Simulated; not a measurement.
# Pt_Mg (+1) in a 54-atom cell of MgO (Fm-3m), part 2 of 2

Aim: the structure, spin and electronic states of Pt_Mg in MgO (Fm-3m) with charge +1. The model is a cell of 54 host atoms with 1 Mg taken out and 1 Pt put in.

Plane-wave PAW DFT, r2SCAN; relaxation and single points of a defect supercell at fixed charge in a uniform background.

So far: The structure; Relaxation, r2SCAN.

**3. Single point**

Level of this step: plane-wave PAW DFT, r2SCAN; single point of a charged defect supercell on the structure relaxed with r2SCAN; PAW set soft_1.

Defect states can disperse in a cell of this size, so the energy is taken again at a 2×2×2 shifted mesh, on the relaxed structure. This run also reports how far each state near the gap is spread, and the spin density at the nuclei.

The sampling is now a 2×2×2 shifted mesh.

File qp1_M1.point/input.yaml:

```yaml
crystal:
  checkpoint: "../qp1_M1.relax.run"
  host: checkpoint
total_charge: 1
basis:
  ecutwfc: 500
  xc_grid: 2
hamiltonian:
  xc: r2scan
  pseudopotentials: { kind: paw, paw: { folder: soft_1 } }
kpoints:
  mp_grid: { grid: [2, 2, 2], shift: [0.5, 0.5, 0.5] }
magnetization:
  spin_polarized: true
  initial_magnetization: 1
  spin_locking: { lock_magnetization: hard }
scf:
  occupations: { method: fermi_dirac, width: 0.01 }
  max_iter: 100
output:
  forces: true
  eigenvalues: true
  charged_corrections:
    epsilon: 3.24
    static_epsilon: 10.37
    defect_position: [0.666667, 0.666667, 0.333333]
  eigenstates: { localisation: true }
  populations: true
  efg: {}
checkpoint:
  read: "../qp1_M1.relax.run"
  write: "../qp1_M1.point.run"
  compress: false
  write_wavefunctions: false
  write_every: 100000
```

Launch:

```sh
> dft run input.yaml --threads 4 --pin off --max-ram 7536MiB --backend cpu --events-out ev --progress --plain --runs-dir out
```

Numbers of over 12 decimals in the logs are rounded to 6 here.

Output:

```text
[...]
crystal.checkpoint: the structure is that of <dir>, a `relax` run, at its step 7: its result, under r2scan at a charge of 1 e; 54 atoms read, 0 with a starting moment; crystal.structure_sha256 for this input is
Pt: output.efg is read without spin–orbit coupling, which moves field gradients at and beside such atoms by some per cent and up to a factor of two; PAW files take it under magnetization.noncollinear and magnetization.spin_orbit
[...]
Crystal: 54 atoms, lattice volume = 502.776 Å³
Basis set: ecut = 500 eV, 12675 PW (Γ), exchange–correlation on 144×144×144 points (8 copies of the dense FFT grid, shifted against one another)
Bands: 274, of which v1, the nominal top of the filled ones, is band 220 counted from 1 (219 counted from 0)
Symmetry: 1 space group operations
[...]
k-points: 4 of 8 (time reversal used)
[...]
Stability of the state it starts from, as read at its close in the collinear treatment: not read, because the mixer in use, unlike msr1, does not test its closes by its own steps (another_mixer); its run was given moments
Starting moments: Σ|m| = 1 μB on 54 of 54 sites; this step starts from the density that it was given
[...]
SCF iter   8: F=-78069.917384 eV  HF=-78069.917384 eV  |F-HF|=1.41e-8  |Δ(HF+E_count)|=   9.96e-8  Δρ=2.57e-6 (↑2.53e-6 ↓2.57e-6)  dr2=7.70e-8  dr2_τ=1.40e-9  dr2_m=8.62e-10  M=1.000 μB ∫|m|=1.115 μB  ethr=2.28e-11  ⟨swp⟩=3.1  Hψ=7468  notcnv=0
SCF 1 converged in 8 iterations: F = -78069.917384 eV  dr2 = 7.70e-8
[...]
this state was not tested for a lower state beside it, because the mixer in use, unlike msr1, does not test its closes by its own steps (another_mixer; see scf.mixing.algorithm and scf.lower_state_search)
SCF converged after 8 iterations
Magnetization: 1.0000 μB (220.0000 up, 219.0000 down)
Absolute magnetization: 1.1134 μB (∫|ρ↑−ρ↓|, with the PAW one-centre terms)
[...]
Per-site moments (μB) at R_I (Å): [(0.000428608, 0.855490), (0.00210418, 0.855825), (-2.3814972584206015e-5, 0.866733), [... 51 left out ...]
Free energy (F): -78069.917384 eV
[...]
Internal energy: -78069.917384 eV  (E = F + TS)
E sigma→0 (E₀):  -78069.917384 eV
Fermi energy:    10.901912 (↑ 10.901929, ↓ 10.113117) eV
[...]
--- Forces (eV/Å), atoms counted from 1 ---
  atom   1  Mg    -0.00980461    -0.00370082    -0.00735927
  atom   2  O     -0.00640254    -0.00465454     0.00002707
  [... 25 atoms left out ...]
  atom  28  O     -0.04218217    -0.01013525    -0.02060798
  [... 3 atoms left out ...]
  atom  32  O      0.00183437     0.03702512     0.00325784
  [... 1 atom left out ...]
  atom  34  O      0.01611482     0.00892226     0.04358577
  atom  35  Mg     0.01095578    -0.00077956    -0.01003025
  [... 8 atoms left out ...]
  atom  44  O     -0.01853585    -0.01195925    -0.04298861
  [... 1 atom left out ...]
  atom  46  O     -0.00391492    -0.03773313    -0.00260273
  atom  47  Mg    -0.00118236     0.00015759    -0.00162476
  [... 2 atoms left out ...]
  atom  50  O      0.04543343     0.00742513     0.02364618
  atom  51  Pt    -0.00354223     0.01023760    -0.00356793
  [... 1 atom left out ...]
  atom  53  Mg     0.00052392    -0.00324449    -0.00065285
  [... 1 atom left out ...]
  max |Σ_I F_I| component: 1.69e-2 eV/Å
--- PAW observables at the nuclei: V_zz in 10²¹ V/m², potentials from the cell's mean, atoms counted from 1 ---
  [... 54 lines on atoms farther from the defect left out ...]
  atom  28  O  V_zz =   +10.126555   η = 0.0158   by run symmetry: allowed
            electrostatic potential = -623.882841 V   contact ρ = 2154.338298 e/Å³   contact ρ_s (e/Å³): all electrons +0.107910, valence +0.122364
  [... 6 lines on atoms farther from the defect left out ...]
  atom  32  O  V_zz =    +4.559120   η = 0.0020   by run symmetry: allowed
[...]
atom  34  O  V_zz =   +10.126589   η = 0.0158   by run symmetry: allowed
[...]
atom  35  Mg V_zz =    -0.313140   η = 0.0475   by run symmetry: allowed
[...]
atom  44  O  V_zz =   +10.124478   η = 0.0157   by run symmetry: allowed
[...]
atom  46  O  V_zz =    +4.550574   η = 0.0020   by run symmetry: allowed
[...]
atom  47  Mg V_zz =    +0.516796   η = 0.1735   by run symmetry: allowed
[...]
atom  50  O  V_zz =   +10.128236   η = 0.0157   by run symmetry: allowed
[...]
atom  51  Pt V_zz =   -20.582250   η = 0.0067   by run symmetry: allowed
[...]
atom  53  Mg V_zz =    +0.546483   η = 0.1976   by run symmetry: allowed
[...]
--- Charged-cell corrections in eV (Makov–Payne, q = +1.000 e, ε = 3.240 of the electrons, 10.370 with the ions) ---
[...]
E_corr1          = +0.807157  (monopole, q²α_M/2εL)
  F Makov-Payne    = n/a  (the rows are of the electrons' constant alone; dft place-levels tells what screens the charge)
[...]
--- Band table (eV; the first three rows and the last of 8) ---
[...]
[... further k-points left out ...]
--- Löwdin populations: 54 sites ---
  site symbol       q [e]    m [muB]
     0     Mg      8.4286     0.0005
     1      O      7.4193     0.0020
  [... 25 atoms left out ...]
    27      O      7.2145     0.0144
  [... 3 atoms left out ...]
    31      O      7.3103     0.1734
  [... 1 atom left out ...]
    33      O      7.2145     0.0145
    34     Mg      8.4307     0.0000
  [... 8 atoms left out ...]
    43      O      7.2145     0.0145
  [... 1 atom left out ...]
    45      O      7.3105     0.1732
    46     Mg      8.4308    -0.0011
  [... 2 atoms left out ...]
    49      O      7.2144     0.0144
    50     Pt     16.8984     0.5847
  [... 1 atom left out ...]
    52     Mg      8.4308    -0.0011
  [... 1 atom left out ...]
  spilling = 0.008186 (of n_electrons = 439.000000)
```

Wall time 2.3 min (4 threads of Arm Neoverse V1, shared host); peak memory 4 GiB; 8.7 min of CPU time.

Under r2SCAN at a 2×2×2 shifted mesh the largest force component on this structure is 0.05 eV/Å.

From eigenstates.tsv, first k-point; energies on the run's zero. The participation number counts the atoms that a state is spread over, of 54; bands count from 0.

```
spin  band  energy (eV)  occupation  participation  largest share on  share
down   213        7.792        1.00           21.7                O2   0.07
down   214        8.068        1.00           28.1               O12   0.05
down   215        8.079        1.00           26.8               O26   0.05
down   216        8.433        1.00            3.9              Pt51   0.48
down   217        8.482        1.00            4.5              Pt51   0.44
down   218        8.530        1.00            4.1              Pt51   0.46
down   219       11.710        0.00            2.8              Pt51   0.55
down   220       11.976        0.00            3.2              Pt51   0.52
down   221       14.088        0.00           46.4              Pt51   0.06
down   222       15.985        0.00           38.4              Pt51   0.08
down   223       16.611        0.00           43.6              Pt51   0.06
  up   214        8.046        1.00           27.3               O12   0.05
  up   215        8.067        1.00           26.6               O26   0.05
  up   216        8.303        1.00            4.2              Pt51   0.46
  up   217        8.374        1.00            5.2              Pt51   0.40
  up   218        8.375        1.00            5.1              Pt51   0.41
  up   219       10.231        1.00            3.5              Pt51   0.47
  up   220       11.657        0.00            3.3              Pt51   0.51
  up   221       14.040        0.00           43.9              Pt51   0.07
  up   222       15.915        0.00           34.9              Pt51   0.09
  up   223       16.564        0.00           43.9              Pt51   0.06
  up   224       16.886        0.00           43.6               O28   0.04
```

Under r2SCAN at the first k-point of a 2×2×2 shifted mesh, the highest filled state is spin up, spread over 3 of 54 atoms, and the lowest empty one, 1.43 eV above it, is spin up, spread over 3 of 54 atoms.

Valence electrons by atom (Löwdin), nearest atoms first, with the excess over far atoms of the same element, which can also hold differences between inequivalent host sites (the log counts sites from 0):

```
atom  distance from the centre (Å)  electrons  excess
Pt51                          0.01     16.898       -
 O34                          2.07      7.215  -0.206
 O28                          2.07      7.214  -0.206
 O50                          2.07      7.214  -0.206
 O44                          2.08      7.215  -0.206
 O46                          2.27      7.310  -0.110
 O32                          2.28      7.310  -0.110
Mg53                          3.00      8.431  -0.001
```

The largest moments in the atoms' spheres: Pt51 0.51, O32 0.16, O46 0.16, O34 0.01, O44 0.01, O50 0.01 μB.

Contact couplings A = (2/3) μ0 ge μB gN μN ρs / (2S h), for each element's most abundant magnetic isotope:

```csv
atom,isotope,distance from the centre (Å),contact spin density (e/Å³),A (MHz)
Pt51,195Pt,0.01,-1.40,-202.3
O32,17O,2.28,1.15,-103.3
O46,17O,2.27,1.15,-103.2
O34,17O,2.07,0.108,-9.7
O44,17O,2.08,0.108,-9.7
O28,17O,2.07,0.108,-9.7
O50,17O,2.07,0.108,-9.7
Mg11,25Mg,4.26,0.161,-6.5
Mg19,25Mg,4.27,0.161,-6.5
O2,17O,4.68,0.0150,-1.3
```

From the caveats of place-levels on the r2SCAN run of this state at a 2×2×2 shifted mesh, each cut to its opening words:

- charge +1 (1 μB): its alignment with the host at atomic sites is doubtful: the cell is too small to show whether the defect's potential has decayed: take a larger one
- charge +1 (1 μB): flagged: stability check not made

**4. What came out**

```yaml
charge: +1
total_moment: 1.00 μB, locked in the input
energy_gained_in_the_first_finished_relaxation_of_this_state_as_set_up: 1.13 eV, from the randomly displaced start
largest_displacement_from_the_ideal_sites: 0.17 Å
neighbours_of_pt51: O 2.07, O 2.07, O 2.07, O 2.07, O 2.27, O 2.27 Å
correction_by_place_levels_image_charge_and_alignment_r2scan: 0.73 eV
move_of_pt51_off_its_site: 0.00 Å
highest_filled_state_at_the_first_k_point: spin up, spread over 3 of 54 atoms
lowest_empty_state_at_the_first_k_point: 1.43 eV above it, spin up, spread over 3 of 54 atoms
largest_moment_in_an_atom_s_sphere: 0.51 μB on Pt51
largest_contact_hyperfine_coupling: -202 MHz (195Pt, Pt51)
```

**Reading.** At charge +1 the cell relaxes by 1.13 eV from its start (a figure that depends in part on that start) in its first finished relaxation; after the last one (r2SCAN) atoms stand up to 0.17 Å from the ideal sites; at the first k-point the highest filled state is spread over 3 of 54 atoms and the lowest empty one lies 1.43 eV above it. place-levels (r2SCAN) holds charge +1 at 1 μB, and puts (+1/0) at 2.59 eV above the valence top, with a gap of 5.68 eV. The energy fell by 1.134 eV from the randomly displaced start; against the sites as typed, O32 ends farthest off, by 0.17 Å, once the mean shift is taken out. Against a neutral run at the same places, place-levels reads the difference in charge as narrow (1.05 Å where it is widest against the cell, wide from 1.26 Å); the carrier so read can be that of either run. What this leaves open: the images are only 8.9 Å apart; r2SCAN makes the gap too small and tends to spread out bound carriers; spin–orbit coupling, which can matter with heavy atoms, is left out.

[Logs are printed without paths, hosts, clocks, repeated set-up lines and the standing remarks that a program may print on its own settings, such as how far it seeks lower states.]

[Hosts, paths, dates, database ids (printed as entryN), source tags and the programs' standing remarks are cut or masked in the printed files.]

[A defect's name tells the site on which it was built; relaxed atoms can leave that site.]

[For some hosts the program warned that the k-mesh of the response run may be too coarse for force constants and the static dielectric constant; such warnings are not shown here.]
